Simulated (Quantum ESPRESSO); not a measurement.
# Near-edge structure at the O K edge of LiTiO2 (R-3m), part 4 of 4

Aim: the near-edge shape at the O K edge of LiTiO2 (R-3m), and what the core hole does to it.

Quantum ESPRESSO 7.5; X-ray absorption near-edge structure, plane-wave PAW LDA+U, one-electron final states by a Lanczos continued fraction.

So far. Step 8 (Spectrum with XCH, O atom 2): Main maxima below 24 eV (height): 0.8 eV (0.92), 3.1 eV (1.76), 7.0 eV (1.74), 8.4 eV (2.24), 11.8 eV (1.54) and 23.1 eV (0.65).  Step 8 (Spectrum with XCH, O atom 2): The total-energy difference is 534.90 eV. One term is added: -8.83 eV, since the hole is spin-paired here and a spin-polarised one costs that much less in the free atom (computed apart). The photon energy is then 526.07 eV.

### 11. Supercell with HCH, O atom 2

Level of this step: plane-wave PAW DFT, LDA+U, scalar-relativistic, self-consistent field (Quantum ESPRESSO).

The holes are 5.8 Å apart. Half a hole is Slater's transition state, a compromise that weakens the attraction.

Changed against the first core-hole run: core hole from full to half.

The input, scf.in:

```
&control
   calculation='scf', prefix='x', pseudo_dir='../pp', outdir='tmp', tprnfor=.true.
/
&system
   ibrav=0, nat=16, ntyp=4, nbnd=66
   ecutwfc=52, ecutrho=560
   occupations='smearing', smearing='mv', degauss=0.015
   tot_charge=0.5
/
&electrons
   conv_thr=1.6e-07, electron_maxstep=120
   mixing_beta=0.3, mixing_mode='local-TF'
/
ATOMIC_SPECIES
Ti 1.0 Ti.lda-spn-kjpaw.UPF
O0 1.0 O.lda-n-kjpaw-1shch.UPF
O 1.0 O.lda-n-kjpaw.UPF
Li 1.0 Li.lda-sl-kjpaw.UPF
CELL_PARAMETERS angstrom
  -2.91643198 5.05140837 0.00000000
  2.91643198 5.05140837 0.00000000
  0.00000000 -3.36760558 -5.01178884
ATOMIC_POSITIONS crystal
Ti   0.00000000 0.00000000 0.00000000
Ti   0.50000000 0.00000000 0.00000000
Ti   0.00000000 0.50000000 0.00000000
Ti   0.50000000 0.50000000 0.00000000
O0   0.25401000 0.25401000 0.76203000
O    0.75401000 0.25401000 0.76203000
O    0.25401000 0.75401000 0.76203000
O    0.75401000 0.75401000 0.76203000
O    0.74599000 0.74599000 0.23797000
O    0.24599000 0.74599000 0.23797000
O    0.74599000 0.24599000 0.23797000
O    0.24599000 0.24599000 0.23797000
Li   0.50000000 0.50000000 0.50000000
Li   0.00000000 0.50000000 0.50000000
Li   0.50000000 0.00000000 0.50000000
Li   0.00000000 0.00000000 0.50000000
K_POINTS automatic
5 5 5 0 0 0
HUBBARD (ortho-atomic)
U Ti-3d 3
```

Started as:

```console
OMP_NUM_THREADS=1 mpirun --oversubscribe --bind-to none -np 4 pw.x -nk 4 -in scf.in > scf.out
```

Log:

```text
     [... banner and references ...]
[banner, memory and clock lines left out]
using ibrav=0 with symmetry is DISCOURAGED, use correct ibrav instead

     G-vector sticks info

     bravais-lattice index     =            0
     lattice parameter (alat)  =      11.0225  a.u.
     unit-cell volume          =     996.5147 (a.u.)^3
     number of atoms/cell      =           16
     number of atomic types    =            4
     number of electrons       =       108.00
     number of Kohn-Sham states=           66
     kinetic-energy cutoff     =      52.0000  Ry
     charge density cutoff     =     560.0000  Ry
     scf convergence threshold =      1.6E-07
     mixing beta               =       0.3000
     number of iterations used =            8  local-TF  mixing
     Exchange-correlation= SLA  PZ   NOGX NOGC
                           (   1   1   0   0   0   0   0)
     Hubbard projectors: ortho-atomic
     Hubbard parameters of DFT+U (Dudarev formulation) in eV:
     U(Ti-3d) =  3.0000

     Internal variables: lda_plus_u =T, lda_plus_u_kind = 0

     Internal variables: orbital_resolved =F, hub_pot_fix =F, apply_U = F

     celldm(1)=  11.022515  celldm(2)=   0.000000  celldm(3)=   0.000000
     celldm(4)=   0.000000  celldm(5)=   0.000000  celldm(6)=   0.000000

     crystal axes: (cart. coord. in units of alat)
               a(1) = (  -0.500000   0.866025   0.000000 )
               a(2) = (   0.500000   0.866025   0.000000 )
               a(3) = (   0.000000  -0.577350  -0.859233 )

     reciprocal axes: (cart. coord. in units 2 pi/alat)
               b(1) = ( -1.000000  0.577350 -0.387943 )
[...]
0.021  0.000  0.019  0.235  0.000
      -0.000  0.032 -0.000  0.000  0.264

     Number of occupied Hubbard levels =    9.8728

          k = 0.0000 0.0000-0.0000 (  6297 PWs)   bands (ev):

   -47.0578 -46.9017 -46.8421 -46.8421 -33.5768 -33.5532 -33.5532 -33.3983
   -23.9670 -23.9670 -23.8905 -23.5944 -23.4524 -23.4524 -23.4466 -23.3777
   -23.3679 -23.3679 -23.2645 -23.2645 -10.0813  -8.6717  -7.8939  -7.8939
[...]
6.8798   7.3415   7.7215   7.7215  10.4627  10.5280  10.5280  11.7472
    11.7476  12.0736  13.2370  13.2570  13.2583  13.3944  13.3953  13.4280
    14.3970  14.6669

     [... bands of 18 further k-points ...]

     the Fermi energy is    11.4250 ev

!    total energy              =   -1111.38198719 Ry
     total all-electron energy =     -8054.742657 Ry
     estimated scf accuracy    <       0.00000011 Ry
     smearing contrib. (-TS)   =      -0.00105057 Ry
     internal energy E=F+TS    =   -1111.38093662 Ry

     The total energy is F=E-TS. E is the sum of the following terms:
     one-electron contribution =    -299.64088814 Ry
     hartree contribution      =     201.39209681 Ry
     xc contribution           =    -146.97716951 Ry
     ewald contribution        =    -552.61813830 Ry
     Hubbard energy            =       0.81637221 Ry
     one-center paw contrib.   =    -314.35320968 Ry

     convergence has been achieved in  27 iterations

     Forces acting on atoms (cartesian axes, Ry/au):

     atom    1 type  1   force =     0.00000000    0.00000000   -0.00013296
     atom    2 type  1   force =    -0.02732726   -0.01577740   -0.02195222
     atom    3 type  1   force =     0.02732726   -0.01577740   -0.02195222
[...]
atom   15 type  4   force =    -0.00729724    0.00421306    0.00669689
     atom   16 type  4   force =    -0.00000000   -0.00842613    0.00669689

     Total force =     0.092797     Total SCF correction =     0.000227

     XML data file, charge density, pseudopotentials, collected wavefunctions
```

Wall time 6.6 min (4 MPI ranks of Arm Neoverse V2, shared host); peak memory 0.43 GiB.

Energy with the hole: -109590.357 eV, cores included.

### 12. Spectrum with HCH, O atom 2

Changed against the first core-hole run: core hole from full to half.

The input, xspectra.in:

```
&input_xspectra
   calculation='xanes_dipole', edge='K'
   prefix='x', outdir='tmp', xiabs=2, xe0=11.425
   xonly_plot=.false., x_save_file='xanes.sav'
   xniter=3000, xcheck_conv=20, xerror=0.005
   xcoordcrys=.false., xepsilon(1)=1, xepsilon(2)=0, xepsilon(3)=0
/
&plot
   xnepoint=413, xemin=-10, xemax=45, terminator=.true., cut_occ_states=.true.
   xgamma=0.4
/
&pseudos
   filecore='../O.wfc'
/
&cut_occ
   cut_desmooth=0.1, cut_stepl=0.05, cut_stepu=0.05, cut_ierror=1e-5
/
6 6 6 0 0 0
```

Started as:

```console
OMP_NUM_THREADS=1 mpirun --oversubscribe --bind-to none -np 4 xspectra.x -nk 4 -in xspectra.in > xspectra.out
```

Log:

```text
     [... banner and references ...]
Reading input_file

     calculation: xanes_dipole

     xepsilon  [cartesian coordinates]:   1.000000   0.000000   0.000000

     xonly_plot: FALSE
        => complete calculation: Lanczos + spectrum plot

     filecore (core-wavefunction file): ../O.wfc

     main plot parameters:
        cut_occ_states: TRUE
        gamma_mode:  constant
        -> using xgamma [eV]:  0.40
        xemin [eV]: -10.00
        xemax [eV]:  45.00
        xnepoint:  413
        xe0 [eV]:  11.425000 (energy zero read in input file)

[...]
okvan= T
        |   Norm of the initial Lanczos vector: 0.11261376E+00
[...]
!   => CONVERGED at iter    340 with error=  0.00389613
        |-------------------------------------------------------------
     [... 51 further k-points ...]
        ! k-point #    54:  ( 0.1667,  0.2887, -1.1638),  0.0093,   1
        |-------------------------------------------------------------
 okvan= T
        |   Norm of the initial Lanczos vector: 0.11261363E+00
[...]
|   Estimated error at iter    500:   0.00542856
        |   Estimated error at iter    520:   0.00516328
        !   => CONVERGED at iter    540 with error=  0.00299656
```

Wall time 7.9 min (4 MPI ranks); peak memory 0.05 GiB.

The run was cut off at its time limit.

The time allowed ran out, so this step gives no result.

### 13. With and without the hole

Both curves are counted from their own zero, so only the shift of weight within the empty states shows.

| E (eV) | no hole | XCH |
| --- | --- | --- |
| -2.0 | 0.07 | 0.07 |
| -1.0 | 0.14 | 0.13 |
| 0.0 | 0.61 | 0.57 |
| 1.0 | 1.01 | 0.91 |
| 2.0 | 0.82 | 0.77 |
| 3.0 | 1.80 | 1.72 |
| 4.0 | 0.71 | 0.79 |
| 5.0 | 0.52 | 1.03 |
| 6.0 | 0.83 | 1.51 |
| 7.0 | 1.19 | 1.74 |
| 8.0 | 1.26 | 1.99 |
| 9.0 | 1.77 | 1.90 |
| 10.0 | 1.83 | 1.06 |
| 11.0 | 1.31 | 1.01 |
| 12.0 | 1.81 | 1.43 |
| 13.0 | 1.40 | 0.80 |
| 14.0 | 0.78 | 0.45 |
| 15.0 | 0.50 | 0.43 |
| 16.0 | 0.62 | 0.57 |
| 17.0 | 0.47 | 0.48 |
| 18.0 | 0.58 | 0.53 |
| 19.0 | 0.41 | 0.38 |
| 20.0 | 0.30 | 0.30 |
| 21.0 | 0.26 | 0.35 |
| 22.0 | 0.39 | 0.53 |
| 23.0 | 0.47 | 0.65 |
| 24.0 | 0.49 | 0.61 |
| 25.0 | 0.43 | 0.60 |
| 26.0 | 0.43 | 0.91 |
| 27.0 | 0.64 | 1.07 |
| 28.0 | 0.81 | 1.30 |
| 29.0 | 0.93 | 1.14 |
| 30.0 | 0.82 | 1.20 |
| 31.0 | 1.04 | 1.36 |
| 32.0 | 1.40 | 1.07 |

With each curve scaled to its own mean, the area from −2 to 6 eV with the hole is 6.6 against 6.0, and the centre of weight from −1 to 20 eV moves by -0.6 eV (first and strongest maxima below 20 eV: 0.9 eV (1.02), 3.2 eV (1.95), 9.6 eV (2.06) and 12.2 eV (1.93) without the hole, 0.8 eV (0.92), 3.1 eV (1.76), 7.0 eV (1.74) and 8.4 eV (2.24) with it); the shape changes all the same, by 35 % r.m.s.

### 14. Results

```json
{
  "absorber and edge": "O K, atom 2 of the ground-state input (counted from 1)",
  "surroundings": "3 Ti at 2.06 Å and 3 Li at 2.14 Å (distorted octahedral, site symmetry 3m)",
  "highest intensity below 16 eV": "8.4 eV above the zero, height 2.24",
  "photon energy of the zero, with the added terms": "526.1 eV (raw 534.9 eV; LDA puts this hole about 4 eV below PBE, itself good to a few eV)"
}
```

What this shows: The O K edge of atom 2, with 3 Ti at 2.06 Å and 3 Li at 2.14 Å (distorted octahedral, site symmetry 3m), has its highest intensity of the first 16 eV at 8.4 eV above the zero, near 534 eV in photon energy (LDA puts this hole about 4 eV below PBE, itself good to a few eV), 2.2 times the mean level of the first 20 eV (Lorentzian half width 0.4 eV). With each curve scaled to its own mean, the area from −2 to 6 eV with the hole is 6.6 against 6.0, and the centre of weight from −1 to 20 eV moves by -0.6 eV (first and strongest maxima below 20 eV: 0.9 eV (1.02), 3.2 eV (1.95), 9.6 eV (2.06) and 12.2 eV (1.93) without the hole, 0.8 eV (0.92), 3.1 eV (1.76), 7.0 eV (1.74) and 8.4 eV (2.24) with it); the shape changes all the same, by 35 % r.m.s. At the O K edge of atom 2 polarisation matters most near 5.9 eV, where the curves differ by 0.8 on this scale. The primitive cell holds an odd number of electrons, so a spin-paired run has to come out metallic; that is right for a metal, but some such compounds are magnetic or distorted insulators. The holes are only 5.8 Å apart, so the shape is probably not converged with cell size; no larger cell was run here. The structure is a computed Materials Project entry and may be a hypothetical form.

[Banner, clock and machine lines of the logs are left out without a mark of their own.]

[Logs are printed without paths, hosts, clocks, repeated set-up lines and the standing remarks that a program may print on its own settings, such as how far it seeks lower states.]

[Hosts, paths, dates, database ids (printed as entryN), source tags and the programs' standing remarks are cut or masked in the printed files.]

[Lists of maxima count a maximum above −3 eV only where it reaches 4 % of the highest in the window and stands out from its surroundings by 2 % of it (1.5 % where it reaches 55 %); shoulders and weaker maxima are passed over, and of the rest the first, up to two pre-edge ones and the few strongest are named.]
